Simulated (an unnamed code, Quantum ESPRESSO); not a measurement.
# Ta (Im-3m): electron–phonon coupling with Quantum ESPRESSO, part 3 of 5

Each step names its level of theory.

So far, highest frequency, solved or plainly interpolated (cm⁻¹): step 4 (second program, linear response: Fermi–Dirac smearing of …) 141. The relaxed cell has a = 3.316 Å (conventional setting).

### Step 5. Deformation potentials: PseudoDojo files, cutoff 789.13 eV, Fermi–Dirac smearing of 0.1 eV

The exported deformation potentials allow the same Gaussian double-delta sums that other programs print.

This step: DFT PBE, scalar-relativistic, plane waves, PseudoDojo norm-conserving pseudopotentials (unnamed code).

Contents of input.yaml:

```yaml
crystal:
  lattice:
    - [-1.6578762672, 1.6578762672, 1.6578762672]
    - [1.6578762672, -1.6578762672, 1.6578762672]
    - [1.6578762672, 1.6578762672, -1.6578762672]
  atoms:
    - { symbol: Ta, position: [0.0, 0.0, 0.0] }
kpoints:
  mp_grid: { grid: [10, 10, 10] }
hamiltonian:
  xc: pbe
  pseudopotentials: { kind: nc, accuracy: standard }
scf:
  occupations: { method: fermi_dirac, width: 0.1 }
  n_extra_bands: 10
output:
  eigenvalues: true
basis:
  ecutwfc: 789.13
phonons:
  method: dfpt
  qmesh: [2, 2, 2]
  temperatures: { t_max: 1000, t_step: 50 }
  qpath:
    path:
      - [[0.0, 0.0, 0.0], [0.5, -0.5, 0.5], [0.0, 0.0, 0.5], [0.0, 0.0, 0.0], [0.25, 0.25, 0.25], [0.5, -0.5, 0.5]]
      - [[0.25, 0.25, 0.25], [0.0, 0.0, 0.5]]
    npoints: 10
  electron_phonon_deformation_potentials: { window_half_width: 2.5 }
```

Launch:

```bash
$ dft run input.yaml --threads 4 --pin off --max-ram 12288MiB --backend cpu --events-out ev --progress --plain --runs-dir out
```

Numbers of over 12 decimals in the logs are rounded to 6 here.

Output:

```text
Warning: basis.ecutwfc = 789.13 eV is below the records' recommended 789.130201 eV, and the density's cutoff is lower with it unless basis.ecutrho_ratio is high enough to keep the records' density cutoff: compare with a run at a higher cutoff
[...]
Crystal: 1 atoms, lattice volume = 18.227 Å³
Basis set: ecut = 789.13 eV, 935 PW (Γ), exchange–correlation on 54×54×54 points (8 copies of the dense FFT grid, shifted against one another)
Bands: 17, of which v1, the nominal top of the filled ones, is band 7 counted from 1 (6 counted from 0)
Symmetry: 48 space group operations
k-points: 47 of 1000
[...]
SCF iter   1: F=—  HF=-1771.701387 eV  |F-HF|=—  |Δ(HF+E_count)|=         —  Δρ=4.21e-2  dr2=3.47e-1  ethr=3.10e-3  ⟨swp⟩=6.0  Hψ=4978  notcnv=0  defer=1
[...]
SCF iter   9: F=-1771.578275 eV  HF=-1771.578275 eV  |F-HF|=4.55e-13  |Δ(HF+E_count)|=  1.43e-11  Δρ=1.01e-7  dr2=3.90e-13  ethr=1.00e-12  ⟨swp⟩=12.1  Hψ=4512  notcnv=0
SCF 1 converged in 9 iterations: F = -1771.578275 eV  dr2 = 3.90e-13
NSCF: frozen V_eff on 47 k-points
WARN: eigensolver did not converge in 8 slots of this pass, the one above among them; of largest residual over every band (k=24): 1 band(s) unlocked (lowest unlocked band 16, counted from 0; max residual 4.67e-4 eV among the unlocked bands, 4.67e-4 eV over every band); of lowest unlocked band (k=5): band 16
[...]
DFPT response loops at q = (0, 0, 0) (fractional): preconditioner auto → Kerker (q_TF=auto, 2.579 Å⁻¹) (partly filled bands, converged f_vac=0.000); β = 1.00, the filter's whole step (`scf.mixing.beta` (0.50) is not read by the response loops under this deck's `scf.mixing.preconditioner`; to damp them name `kerker` or `kerker_dos`, under which they read `scf.mixing.beta`, and type it under 1.00, their step now; both keys bind the ground state too); Anderson in place of MSR1; while a model of the screening serves, it and β = 1 on shorter waves in the place of filter and β
[...]
SCF converged after 9 iterations
Free energy (F): -1771.578275 eV
[...]
Internal energy: -1771.536333 eV  (E = F + TS)
E sigma→0 (E₀):  -1771.557304 eV
Entropy (-TS):   -0.041941 eV (-41.941 meV/atom)
Fermi energy:    18.214430 eV
[...]
--- Band table (eV; the first three rows and the last of 47) ---
  k-point 0: bands = [... 3 lower, -14.9157, 10.3399, 18.9314, 18.9314, 18.9314, 22.1669, 22.1669, 32.7547, ... 6 higher]
  k-point 1: bands = [... 3 lower, -14.9163, 10.7719, 18.6566, 18.8312, 19.3596, 21.7722, 22.1709, 33.1197, ... 6 higher]
  k-point 2: bands = [... 3 lower, -14.9179, 11.9158, 18.0173, 18.3725, 20.6005, 21.4761, 22.2477, 33.4523, ... 6 higher]
  k-point 46: bands = [... 3 lower, -15.7038, 14.4748, 14.4748, 24.9376, 24.9376, 24.9376, 26.6822, 26.6822, ... 6 higher]
--- Phonons (Γ-DFPT): 1 representative perturbation + reference (Σ response iterations 2) ---
  ASR residual: 1.480e-4 → 0.000e0 eV/Å²; symmetrization residual: 8.132e-20 eV/Å²
  ASR residual per site (eV/Å²): 1.48e-4
  Γ frequencies (cm⁻¹): 0.00 0.00 0.00
--- Phonons (arbitrary-q DFPT): 3 irreducible q on the 2×2×2 mesh ---
  q = [0.0000, 0.0000, 0.0000] (star 1, of the zone-centre solve; hermiticity 1.44e-25, symmetrization 9.16e-16): -0.00 -0.00 -0.00
  q = [0.0000, 0.0000, -0.5000] (star 6, 2 solved perturbations in 342 linear systems a pass and spin channel, the states on 171 of 1000 k-point pairs; hermiticity 3.09e-14, symmetrization 1.14e-14): 84.52 131.27 146.49
  q = [-0.5000, -0.5000, -0.5000] (star 1, 1 solved perturbation in 88 linear systems a pass and spin channel, the states on 47 of 1000 k-point pairs; hermiticity 2.11e-14, symmetrization 2.06e-13): 157.01 157.01 157.01
  sum rule: each row above includes the acoustic sum rule's correction from the zone centre's row sums; it moved no ω² by more than (0.47 cm⁻¹)²
  mesh force constants: q→R imaginary residual 0.00e0; ASR residual 1.480e-4 → 0.000e0 eV/Å²; symmetrization residual 5.329e-15 eV/Å²
  interpolated dispersion: 62 rows × 3 modes
  density of states and harmonic sums: on the 26×26×26 q-mesh, interpolated from the force constants of a 2×2×2 supercell (no non-analytic term)
  largest difference from the sums on the solved wave vectors: F 7.64e-2 eV, S 1.09e-4 and C_V 3.23e-5 eV/K
  zero-point energy: 0.021842 eV/cell   skipped modes (ω ≤ 0): 3   left out of the sums: 5.69e-5 of the cell's modes: C_V's classical limit lies that fraction below 3 k_B per atom; for a crystal, a wire or a layer, F and S can be off by more, and a phonons.interpolated_qmesh denser along its periods is the remedy for the sampling
Electron–phonon deformation potentials of 2 wavevectors written to <dir>
```

Run time: 9.1 s. Hardware: 4 threads of Arm Neoverse V1, shared host; peak memory 1.1 GiB.

This step gave:

| Quantity | Value |
| --- | --- |
| zero point energy | 0.02184 eV/cell |
| share of imaginary modes in the plain interpolation between solved wavevectors | 0 |
| highest frequency, solved or plainly interpolated | 157.0 cm⁻¹ |
| Debye temperature (second moment) | 224 K |

Allen's double-delta sum on the run's k mesh, delta = exp(-(x/sigma)^2)/(sigma sqrt(pi)); at the zone centre the sum is no linewidth. Double-delta sums:

```csv
q1,q2,q3,star,mode,omega (meV),"lambda_q, sigma 0.05 eV","lambda_q, sigma 0.1 eV","lambda_q, sigma 0.2 eV","lambda_q, sigma 0.3 eV","lambda_q, sigma 0.4 eV",half width at sigma 0.2 (meV),<D²> at sigma 0.2 ((eV/Å)²),nesting at sigma 0.2 (1/eV²)
0,0,-0.5,6,1,10.48,9.07e-5,0.04467,0.216,0.3562,0.3931,0.04399,1.517,0.3996
0,0,-0.5,6,2,16.28,0.6649,0.7329,0.7284,0.7134,0.6321,0.3579,12.34,0.3996
0,0,-0.5,6,3,18.16,4.39e-5,0.02191,0.08097,0.1057,0.108,0.04955,1.709,0.3996
-0.5,-0.5,-0.5,1,1,19.47,0.005149,0.05624,0.1411,0.179,0.1854,0.09919,3.036,0.4501
-0.5,-0.5,-0.5,1,2,19.47,0.005149,0.05624,0.1411,0.179,0.1854,0.09919,3.036,0.4501
-0.5,-0.5,-0.5,1,3,19.47,0.005149,0.05624,0.1411,0.179,0.1854,0.09919,3.036,0.4501
```

Mean over the q mesh without its centre; few wavevectors enter, so none of the widths can be taken as converged. Coupling constant λ, lambda against Gaussian width:

```csv
Gaussian width (eV),"coupling constant λ, lambda"
0.050,0.572
0.100,0.709
0.200,0.939
0.300,1.08
0.400,1.05
```

Among the solved wavevectors the lowest mode, translations apart, is 84.5 cm⁻¹, so these are real on this k mesh.

(Part 3 of 5 ends here.)

[Logs are printed without paths, hosts, clocks, repeated set-up lines and the standing remarks that a program may print on its own settings, such as how far it seeks lower states.]

[Hosts, paths, dates, database ids (printed as entryN), source tags and the programs' standing remarks are cut or masked in the printed files.]

[This study's Quantum ESPRESSO runs used version 7.5.]
